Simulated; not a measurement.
System: EuMn2As2, space group P-3m1.

It takes space group P-3m1 (No. 164, trigonal). The conventional cell has a = 4.015 Å, b = 4.015 Å, c = 7.125 Å, α = 90.00°, β = 90.00°, γ = 120.00°. Eu has 6 As at 3.04 Å nearest. Mn has 4 As at 2.42 to 2.45 Å nearest. As has 4 Mn at 2.42 to 2.45 Å and 3 Eu at 3.04 Å nearest. Farther neighbours are not listed.

```yaml
crystal:
  lattice:
    - [4.01480, 0.00000, 0.00000]
    - [-4.01480, 6.95385, 0.00000]
    - [0.00000, 0.00000, 7.12474]
  atoms:
    - { symbol: Eu, position: [0.00000, 0.00000, 0.00000] }
    - { symbol: Eu, position: [0.00000, 0.50000, 0.00000] }
    - { symbol: Mn, position: [0.66667, 0.16667, 0.38568] }
    - { symbol: Mn, position: [0.66667, 0.66667, 0.38568] }
    - { symbol: Mn, position: [0.33333, 0.33333, 0.61432] }
    - { symbol: Mn, position: [0.33333, 0.83333, 0.61432] }
    - { symbol: As, position: [0.66667, 0.16667, 0.72484] }
    - { symbol: As, position: [0.66667, 0.66667, 0.72484] }
    - { symbol: As, position: [0.33333, 0.33333, 0.27516] }
    - { symbol: As, position: [0.33333, 0.83333, 0.27516] }
```

Level of theory: PBE with U = 6 eV on Eu f; plane-wave spin-polarised DFT, collinear, PAW, self-consistent single point; PAW set soft_1. Settings: cutoff 420 eV, 10×5×6 k-mesh, Fermi-Dirac occupations, smearing width 0.05 eV, search for lower states off, initial order antiferro q=(0,1/2,0) +--++-, supercell matrix ([1, 0, 0], [0, 2, 0], [0, 0, 1]), start orbitals atoms, PAW set soft 1, starting moments 7 -7 -3.5 3.5 3.5 -3.5 0 0 0 0 μB. Functional: PBE with U = 6 eV on Eu f. The cell is a computed entry of a database, at its computed volume; whether it is the phase that this substance takes at low temperature was not checked, so the results belong to this structure alone. The program's own search for lower states was off in the run that this rests on. The 4f shell is half filled, so it carries no orbital moment to first order.

Give the site moment at this level of theory.

By Hund's rule a half-filled 4f shell holds seven parallel spins, so Eu carries about 7 μB. Opposed moments of equal size cancel, so the cell has no net moment. Symmetry leaves 3 kinds of site among the 10 atoms, and equivalent atoms carry values of equal size. Of the site moment by atom, the largest in size is 6.86 μB, on Eu1.

Site moment by atom:

```csv
atom,site moment (μB)
Eu1,6.86
Eu2,-6.86
Mn3,-3.20
Mn4,3.20
Mn5,3.20
Mn6,-3.20
As7,-0.02
As8,0.02
As9,0.02
As10,-0.02
```

Measured cost: 1.9 min on 4 threads of Arm Neoverse N1, shared host (SCF, PBE+U, spin-polarised, EuMn2As2, 10 atoms, k-mesh 10×5×6, cutoff 420 eV).

[Logs and program files are shortened in this print: banners, set-up blocks, solver, clock and traceback lines can be left out without a mark of their own.]

[Logs are printed without paths, hosts, clocks, repeated set-up lines and the standing remarks that a program may print on its own settings, such as how far it seeks lower states.]

[Hosts, paths, dates, database ids (printed as entryN), source tags and the programs' standing remarks are cut or masked in the printed files.]

[Where a cell is said to come from a database of computed structures, the database is the Materials Project.]
